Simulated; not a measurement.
# Where Ge_Si puts its levels in the gap of Si3N4 (P6_3/m)

Aim: at which Fermi levels does Ge_Si in Si3N4 (P6_3/m) change its charge? The model is a cell of 126 host atoms with 1 Si taken out and 1 Ge put in.

Main program and level: unnamed code; place-levels on PBEsol runs: charge-transition levels and formation energies with image-charge correction and potential alignment at the atomic sites; PAW set soft_1.

### Step 1. The structure

The cell holds 126 atoms: 53 Si, 72 N and 1 Ge. Its edges and angles: a = 13.206 Å, b = 13.206 Å, c = 8.731 Å, α = 90.0°, β = 90.0°, γ = 120.0°. It derives from Si3N4 (space group P6_3/m). Nearest the centre at fractional (0.353, 0.473, 0.583): Ge44 at 0.00 Å, N62 at 1.73 Å, N113 at 1.74 Å, N71 at 1.74 Å, N67 at 1.74 Å, Si86 at 2.91 Å, Si2 at 2.91 Å, Si56 at 3.00 Å.

Known beforehand: the electronic dielectric constant, (4.29, 4.29, 4.37), and the static one, (8.29, 8.29, 8.25), from a response run on this crystal (DFPT, PBEsol) at that run's own cell.

The cell's shortest repeat is 8.7 Å.

### Step 2. The runs of each charge state

Levels follow from differences of total energies between charge states, each relaxed by itself.

Random displacements of about 0.05 Å break the site symmetry at the start, so that the relaxation can reach a distorted minimum if there is one. Forces are taken at one point at (¼, ¼, ¼). The cell holds 1 electron more than the neutral one, with a uniform background that keeps it neutral on the whole. The electron count is odd, so at least one spin is unpaired; this run locks the moment at 1 μB.

The sampling was tested on the host first: at the k-points planned (1x1x1 shifted 0.25 0.25 0.25) its energy lies 0.000 eV an atom from the dense-mesh value, under the bound of 0.02 eV set for this test; that bounds the host's error, not the defect's.

One state's input; the others differ in charge, spin, start and seed, and in occupations where the table says so.

Contents of qm1_M1.relax/input.yaml:

```yaml
crystal:
  lattice:
    - [11.43668588, 6.60297367, 0.0]
    - [-11.43668588, 6.60297367, 0.0]
    - [0.0, 0.0, 2.91025578]
  atoms:
    - { symbol: Si, position: [0.01950046, 0.80655545, 0.75] }
    - { symbol: Si, position: [0.3528338, 0.47322211, 0.75] }
    - { symbol: Si, position: [0.68616713, 0.13988878, 0.75] }
    - { symbol: Si, position: [0.21294502, 0.01950046, 0.25] }
    - { symbol: Si, position: [0.54627835, 0.68616713, 0.25] }
    - { symbol: Si, position: [0.87961168, 0.3528338, 0.25] }
    - { symbol: Si, position: [0.13988878, 0.45372165, 0.25] }
    - { symbol: Si, position: [0.47322211, 0.12038832, 0.25] }
    - { symbol: Si, position: [0.80655545, 0.78705498, 0.25] }
    - { symbol: Si, position: [0.19344455, 0.21294502, 0.75] }
    - { symbol: Si, position: [0.52677789, 0.87961168, 0.75] }
    - { symbol: Si, position: [0.86011122, 0.54627835, 0.75] }
    - { symbol: Si, position: [0.12038832, 0.6471662, 0.75] }
    - { symbol: Si, position: [0.45372165, 0.31383287, 0.75] }
    - { symbol: Si, position: [0.78705498, 0.98049954, 0.75] }
    - { symbol: Si, position: [0.31383287, 0.86011122, 0.25] }
    - { symbol: Si, position: [0.6471662, 0.52677789, 0.25] }
    - { symbol: Si, position: [0.98049954, 0.19344455, 0.25] }
    - { symbol: "N", position: [0.0, 0.66666667, 0.75] }
    - { symbol: "N", position: [0.33333333, 0.33333333, 0.75] }
    - { symbol: "N", position: [0.66666667, 0.0, 0.75] }
    - { symbol: "N", position: [0.0, 0.33333333, 0.25] }
    - { symbol: "N", position: [0.33333333, 0.0, 0.25] }
    - { symbol: "N", position: [0.66666667, 0.66666667, 0.25] }
    - { symbol: "N", position: [0.21345843, 0.45653274, 0.75] }
    - { symbol: "N", position: [0.54679176, 0.12319941, 0.75] }
    - { symbol: "N", position: [0.8801251, 0.78986608, 0.75] }
    - { symbol: "N", position: [0.09025902, 0.8801251, 0.25] }
    - { symbol: "N", position: [0.42359235, 0.54679176, 0.25] }
    - { symbol: "N", position: [0.75692569, 0.21345843, 0.25] }
    - { symbol: "N", position: [0.12319941, 0.57640765, 0.25] }
    - { symbol: "N", position: [0.45653274, 0.24307431, 0.25] }
    - { symbol: "N", position: [0.78986608, 0.90974098, 0.25] }
    - { symbol: "N", position: [0.21013392, 0.09025902, 0.75] }
    - { symbol: "N", position: [0.54346726, 0.75692569, 0.75] }
    - { symbol: "N", position: [0.87680059, 0.42359235, 0.75] }
    - { symbol: "N", position: [0.1198749, 0.21013392, 0.25] }
    - { symbol: "N", position: [0.45320824, 0.87680059, 0.25] }
    - { symbol: "N", position: [0.78654157, 0.54346726, 0.25] }
    - { symbol: "N", position: [0.24307431, 0.78654157, 0.75] }
    - { symbol: "N", position: [0.57640765, 0.45320824, 0.75] }
    - { symbol: "N", position: [0.90974098, 0.1198749, 0.75] }
  supercell: [1, 1, 3]
  defects: [{ substitution: { at: 43, symbol: Ge } }]
total_charge: -1
basis:
  ecutwfc: 420
  xc_grid: 2
hamiltonian:
  xc: pbesol
  pseudopotentials: { kind: paw, paw: { folder: soft_1 }, xc_functional: pbe }
kpoints:
  mp_grid: { grid: [1, 1, 1], shift: [0.25, 0.25, 0.25] }
magnetization:
  spin_polarized: true
  initial_magnetization: 1
  spin_locking: { lock_magnetization: hard }
scf:
  occupations: { method: fixed }
  max_iter: 80
output:
  forces: true
  charged_corrections: { epsilon: [4.29, 4.29, 4.37], static_epsilon: [8.29, 8.29, 8.25] }
relax:
  f_tol: 0.02
  max_steps: 80
  random_displacement: { amplitude: 0.05, seed: 550 }
checkpoint:
  write: "../qm1_M1.relax.run"
  compress: false
  write_wavefunctions: true
  write_every: 100000
```

Launch:

```bash
$ dft run input.yaml --threads 8 --pin off --max-ram 22609MiB --backend cpu --events-out ev --progress --plain --runs-dir out
```

The relaxed structure is kept and the sampling changed to a 2×2×2 shifted mesh.

The run of this state that the levels use, under PBEsol:

Contents of qm1_M1.point/input.yaml:

```yaml
crystal:
  checkpoint: "../qm1_M1.relax.run"
  host: checkpoint
total_charge: -1
basis:
  ecutwfc: 420
  xc_grid: 2
hamiltonian:
  xc: pbesol
  pseudopotentials: { kind: paw, paw: { folder: soft_1 }, xc_functional: pbe }
kpoints:
  mp_grid: { grid: [2, 2, 2], shift: [0.5, 0.5, 0.5] }
magnetization:
  spin_polarized: true
  initial_magnetization: 1
  spin_locking: { lock_magnetization: hard }
scf:
  occupations: { method: fermi_dirac, width: 0.01 }
  max_iter: 80
output:
  forces: true
  eigenvalues: true
  charged_corrections:
    epsilon: [4.29, 4.29, 4.37]
    static_epsilon: [8.29, 8.29, 8.25]
    defect_position: [0.352834, 0.473222, 0.583333]
  eigenstates: { localisation: true }
  populations: true
  efg: {}
  band_densities: [{ bands: [v1, v1] }, { bands: [c1, c1] }]
  write_density: true
  write_potential: true
  volumetric_format: npy
checkpoint:
  read: "../qm1_M1.relax.run"
  write: "../qm1_M1.point.run"
  compress: false
  write_wavefunctions: false
  write_every: 100000
```

Relaxations under PBEsol at one point at (¼, ¼, ¼); times on 8 threads of Arm Neoverse V2, shared host:

| charge | moment (μB) | occupations | outcome | steps | largest displacement against the far atoms (Å) | time |
| --- | --- | --- | --- | --- | --- | --- |
| −1 | 1 | fixed | converged | 11 | 0.21 | 6.2 min |
| 0 | 0 | fixed | converged | 5 | 0.09 | 89 s |
| +1 | 1 | fixed | converged | 5 | 0.09 | 4 min |

Single points under PBEsol at a 2×2×2 shifted mesh; times on 8 threads of Arm Neoverse V2, shared host:

| charge | moment (μB) | occupations | outcome | time |
| --- | --- | --- | --- | --- |
| −1 | 1 | fermi-dirac | converged | 5.9 min |
| 0 | 0 | fermi-dirac | converged | 2 min |
| +1 | 1 | fermi-dirac | converged | 5.7 min |

Distances (Å) from Ge44 to the nearest atoms after relaxation with PBEsol:

| charge | moment (μB) | 1. | 2. | 3. | 4. | 5. | 6. |
| --- | --- | --- | --- | --- | --- | --- | --- |
| −1 | 1 | N 1.89 | N 1.89 | N 1.90 | N 1.90 | Si 2.92 | Si 2.93 |
| 0 | 0 | N 1.82 | N 1.82 | N 1.82 | N 1.83 | Si 2.93 | Si 2.93 |
| +1 | 1 | N 1.82 | N 1.82 | N 1.82 | N 1.83 | Si 2.93 | Si 2.93 |

### Step 3. Placing the levels, PBEsol

A charged cell interacts with its images and the background, and its potential has another zero than the host's. place-levels removes the first by a point-charge model, screened by the static dielectric constant since the ions have relaxed around the charge, and the second by comparing potentials at atoms far from the defect.

The host is a run of the defect-free crystal in the same cutoffs, grids and k-points, so that basis and sampling errors cancel in part in the differences. Its band edges come from a run of the primitive cell that searches the zone for them. The host is run in a cell of 42 atoms on a matching mesh. Chemical potentials are energies per atom of Si (diamond) and Ge (diamond), run with the same functional and cutoff.

Contents of levels.point.yaml:

```yaml
host:
  run: host.point.run
  levels_from: { run: edges.point.run }
states: [qm1_M1.point.run, q0.point.run, qp1_M1.point.run]
geometry_from:
  qm1_M1.point.run: qm1_M1.relax.run
  q0.point.run: q0.relax.run
  qp1_M1.point.run: qp1_M1.relax.run
  host.point.run: host.relax.run
chemical_potentials:
  Si:
    energy: -621.49341
    dataset: <sha256 of the dataset>
  Ge:
    energy: -4253.503085
    dataset: "<sha256 of the dataset>"
epsilon: [4.29, 4.29, 4.37]
static_epsilon: [8.29, 8.29, 8.25]
vertical:
  - { from: qm1_M1.point.run, to: qm1_M1.point_neutral.run }
  - { from: qp1_M1.point.run, to: qp1_M1.point_neutral.run }
```

Launch:

```bash
$ dft place-levels levels.point.yaml -- --threads 8 --pin off --max-ram 22609MiB
```

Numbers of over 12 decimals in the logs are rounded to 6 here.

The log of the run:

```text
[... repeated set-up lines and file paths are left out, and long positions are rounded to six places ...]
(+1/0) 0.000 eV above the valence edge (-0.280 eV without the band-filling correction), 4.186 eV under the conduction edge
(0/-1) 4.423 eV above the valence edge (+4.537 eV without the band-filling correction), in the conduction band
formation energy of charge +1: +2.572 eV with the Fermi level at the valence edge
formation energy of charge 0: +2.572 eV with the Fermi level at the valence edge
formation energy of charge -1: +6.995 eV with the Fermi level at the valence edge
vertical -1 to 0: no energy, since no alignment is typed
  the change from vertical[0].from (qm1_M1.point.run) to vertical[0].to (qm1_M1.point_neutral.run): by its potential at epsilon [4.29, 4.29, 4.37] it stands at 0.371 0.502 0.576, with an rms radius of about 3.1 Å (2.0 1.6 1.7 Å across the planes of the cell's [...]
vertical +1 to 0: no energy, since no alignment is typed
  the change from vertical[1].from (qp1_M1.point.run) to vertical[1].to (qp1_M1.point_neutral.run): by its potential at epsilon [4.29, 4.29, 4.37] it is spread over the cell along a vector, with an rms radius of about 8.5 Å (5.3 5.2 4.2 Å across the planes of [...]
  edges by pbesol of host.levels_from (edges.point.run), its mesh sampled to repeats of 26.19 Å (the valence edge +0.130 eV and the conduction edge -0.336 eV from those of the host's own run), gap 4.186 eV; the host is sampled to repeats of 26.41 Å
  the defect's cells are sampled to repeats of 26.41 Å, like sampling
  charge +1: -64601.6686 eV with its correction of +0.190 eV, at epsilon [8.29, 8.29, 8.25], aligned at sites: -0.0282 eV, mean over 89 atomic sites at or beyond 4.37 Å from the defect at [0.3528, 0.4732, 0.5833], with +0.000344 for the charge's moments and [...]
  states[2] (qp1_M1.point.run): levels filled in part (TS 0.002 eV): its energy is of no whole electron's
  charge 0: +0.000 eV for its dipole among its images, +0.000 omitted
  charge -1: -64581.1683 eV with its correction of +0.117 eV, at epsilon [8.29, 8.29, 8.25], aligned at sites: +0.1011 eV, mean over 89 atomic sites at or beyond 4.37 Å from the defect at [0.3528, 0.4732, 0.5833], with +0.009230 for the charge's moments and [...]
  of states[2] (qp1_M1.point.run): it parts from the run at its places by a charge that spreads by about 4.2 Å along one vector (1.5 Å or more is wide), by its potential at epsilon [4.29, 4.29, 4.37], taken for that of held ions (one typed too small widens [...]
  of states[0] (qm1_M1.point.run): it parts from the run at its places by a charge that spreads by about 1.7 Å along one vector (1.5 Å or more is wide), by its potential at epsilon [4.29, 4.29, 4.37], taken for that of held ions (one typed too small widens [...]
  of vertical[0].from (qm1_M1.point.run): its displacements don't fall off away from the defect: farther atoms stand 0.016 Å off the host's places. [...]
  of vertical[0].to (qm1_M1.point_neutral.run): its displacements don't fall off away from the defect: farther atoms stand 0.016 Å off the host's places. [...]
  vertical[1].from (qp1_M1.point.run): levels filled in part (TS 0.002 eV): its energy is of no whole electron's
  of vertical[1].from (qp1_M1.point.run): its moments are held at its close (magnetization.spin_locking), by a field of 0.011 eV a Bohr magneton, and its energy and levels are of the state that this holds: a run that lets them go can end lower; [...]
```

The job ended after 0.45 s (8 threads of Arm Neoverse V2, shared host).

Levels between the charges placed, in eV above the valence top:

|  | gap (eV) | (+1/0) | (0/−1) |
| --- | --- | --- | --- |
| PBEsol | 4.19 | 0.00 | 4.42 |

Corrections by state:

| charge | moment (μB) | image terms and alignment (eV) | band filling (eV) | ε used | over the lowest of its charge, as the program ranks them, band filling apart (eV) |
| --- | --- | --- | --- | --- | --- |
| +1 | 1.0 | 0.190 | -0.280 | principal values (8.25, 8.29, 8.29) | 0.000 |
| 0 | 0.0 | 0.000 | - | - | 0.000 |
| −1 | 1.0 | 0.117 | -0.114 | principal values (8.25, 8.29, 8.29) | 0.000 |

The charged structures listed were also run neutral, and place-levels reads from each pair, by the potential or the spins, how wide the charge is by which they differ; that can be the carrier of either run.

| charge | rms radius (Å) | spread where it is widest against the cell (Å) | wide from (Å) | reading |
| --- | --- | --- | --- | --- |
| +1 | 8.5 | 4.22 | 1.51 | wide |
| −1 | 3.1 | 1.72 | 1.51 | wide |

The neutral runs of these pairs need not share the spin of the lowest neutral state, and very wide values only mean spread over the cell.

From the program's caveats on the states, each cut to its opening words:

- charge +1 (1 μB): it parts from the run at its places by a charge that spreads by about 4.2 Å along one vector (1.5 Å or more is wide), by its potential at epsilon [4.29, 4.29, [...]
- charge +1 (1 μB): a band-filling correction moves a carrier to the host's band edge, which changes its energy by -0.280 eV
- charge +1 (1 μB): its moments are held at its close (magnetization.spin_locking), by a field of 0.011 eV a Bohr magneton, and its energy and levels are of the state that this [...]
- charge −1 (1 μB): it parts from the run at its places by a charge that spreads by about 1.7 Å along one vector (1.5 Å or more is wide), by its potential at epsilon [4.29, 4.29, [...]
- charge −1 (1 μB): a band-filling correction moves a carrier to the host's band edge, which changes its energy by -0.114 eV
- charge −1 (1 μB): its displacements don't fall off away from the defect: farther atoms stand 0.016 Å off the host's places

The host's formation energy from the elements is -1.218 eV per atom; it sets how far the chemical potentials can move.

Formation energies (eV), N-rich (Δμ(N) = 0.00 eV, Δμ(Si) = -2.84 eV, Δμ(Ge) = 0.00 eV):

| charge | Fermi level at the valence top | at the conduction bottom |
| --- | --- | --- |
| +1 | -0.27 | 3.92 |
| 0 | -0.27 | -0.27 |
| −1 | 4.15 | -0.03 |

Formation energies (eV), Si-rich (Δμ(Si) = 0.00 eV, Δμ(N) = -2.13 eV, Δμ(Ge) = 0.00 eV):

| charge | Fermi level at the valence top | at the conduction bottom |
| --- | --- | --- |
| +1 | 2.57 | 6.76 |
| 0 | 2.57 | 2.57 |
| −1 | 6.99 | 2.81 |

### Step 4. Effect of the sampling

The relaxations' own energies give the levels at their sampling, for comparison.

Contents of levels.relax_mesh.yaml:

```yaml
host:
  run: host.relax.run
  levels_from: { run: edges.relax.run }
states: [qm1_M1.relax.run, q0.relax.run, qp1_M1.relax.run]
chemical_potentials:
  Si:
    energy: -621.49341
    dataset: <sha256 of the dataset>
  Ge:
    energy: -4253.503085
    dataset: "<sha256 of the dataset>"
```

Launch:

```bash
$ dft place-levels levels.relax_mesh.yaml -- --threads 8 --pin off --max-ram 22609MiB
```

The log of the run:

```text
[...]
formation energy of charge +1: +2.572 eV with the Fermi level at the valence edge
formation energy of charge 0: +2.572 eV with the Fermi level at the valence edge
formation energy of charge -1: +6.997 eV with the Fermi level at the valence edge
  edges by pbesol of host.levels_from (edges.relax.run), its mesh sampled to repeats of 26.19 Å (the valence edge +0.231 eV and the conduction edge -0.359 eV from those of the host's own run), gap 4.186 eV; the host is sampled to repeats of 15.83 Å
[... the lines on each state left out ...]
```

Elapsed: 0.15 s, on 8 threads.

Levels between neighbouring charges, in eV above the valence top:

|  | gap (eV) | (+1/0) | (0/−1) |
| --- | --- | --- | --- |
| one point at (¼, ¼, ¼) | 4.19 | 0.00 | 4.43 |
| a 2×2×2 shifted mesh | 4.19 | 0.00 | 4.42 |

Going from one point at (¼, ¼, ¼) to a 2×2×2 shifted mesh moves formation energies against the elements by up to 0.00 eV; band-filling terms, which differ between samplings, are in these energies.

### Step 5. Results

| Property | Result |
| --- | --- |
| gap of the host | 4.19 eV (PBEsol) |
| level (plus 1/0) | 0.00 eV above the valence top (-0.28 eV above the valence top without the band-filling term) |
| level (0/minus 1) | 4.42 eV above the valence top, past the conduction bottom (4.54 eV above the valence top without the band-filling term) |
| lowest of the charges placed, just above the valence top (0.02 eV) | 0 |
| lowest of the charges placed, just below the conduction bottom (0.02 eV) | 0 |
| lowest formation energy at mid-gap of the charges run, N-rich | -0.27 eV |
| lowest formation energy at mid-gap of the charges run, Si-rich | 2.57 eV |

What this shows: Of the charges placed (−1, 0 and +1), 0 is the lowest from 0.02 eV above the valence top to 0.02 eV below the conduction bottom, a gap of 4.19 eV. States placed: +1 at 1 μB; 0 at 0 μB; −1 at 1 μB. Other spin states or structures, where not listed, weren't placed. The program finds carriers beyond a band edge of the host and adds a band-filling term at charge −1 (-0.11 eV) and +1 (-0.28 eV); steps to such a charge show no bound level, and a defect level inside a band would be read the same way. Ge is taken at its element; compounds, which aren't counted here, bound the chemical potentials and would shift these formation energies. The lowest formation energy (N-rich) is negative across the gap, so the defect would form by itself: these chemical potentials lie beyond what competing compounds allow, or the host is unstable against it. Going from one point at (¼, ¼, ¼) to a 2×2×2 shifted mesh moves formation energies against the elements by up to 0.00 eV; band-filling terms, which differ between samplings, are in these energies. Limits: the images are only 8.7 Å apart; PBEsol makes the gap too small and tends to spread out bound carriers; where a gas molecule sets a chemical potential or the host's formation energy, its binding is uncorrected.

[Logs are printed without paths, hosts, clocks, repeated set-up lines and the standing remarks that a program may print on its own settings, such as how far it seeks lower states.]

[Hosts, paths, dates, database ids (printed as entryN), source tags and the programs' standing remarks are cut or masked in the printed files.]

[Where a table of states has a column of steps, it counts the stored structures, which are thinned; the runs took as many ionic steps or more.]

[A defect's name tells the site on which it was built; relaxed atoms can leave that site.]

[For some hosts the program warned that the k-mesh of the response run may be too coarse for force constants and the static dielectric constant; such warnings are not shown here.]
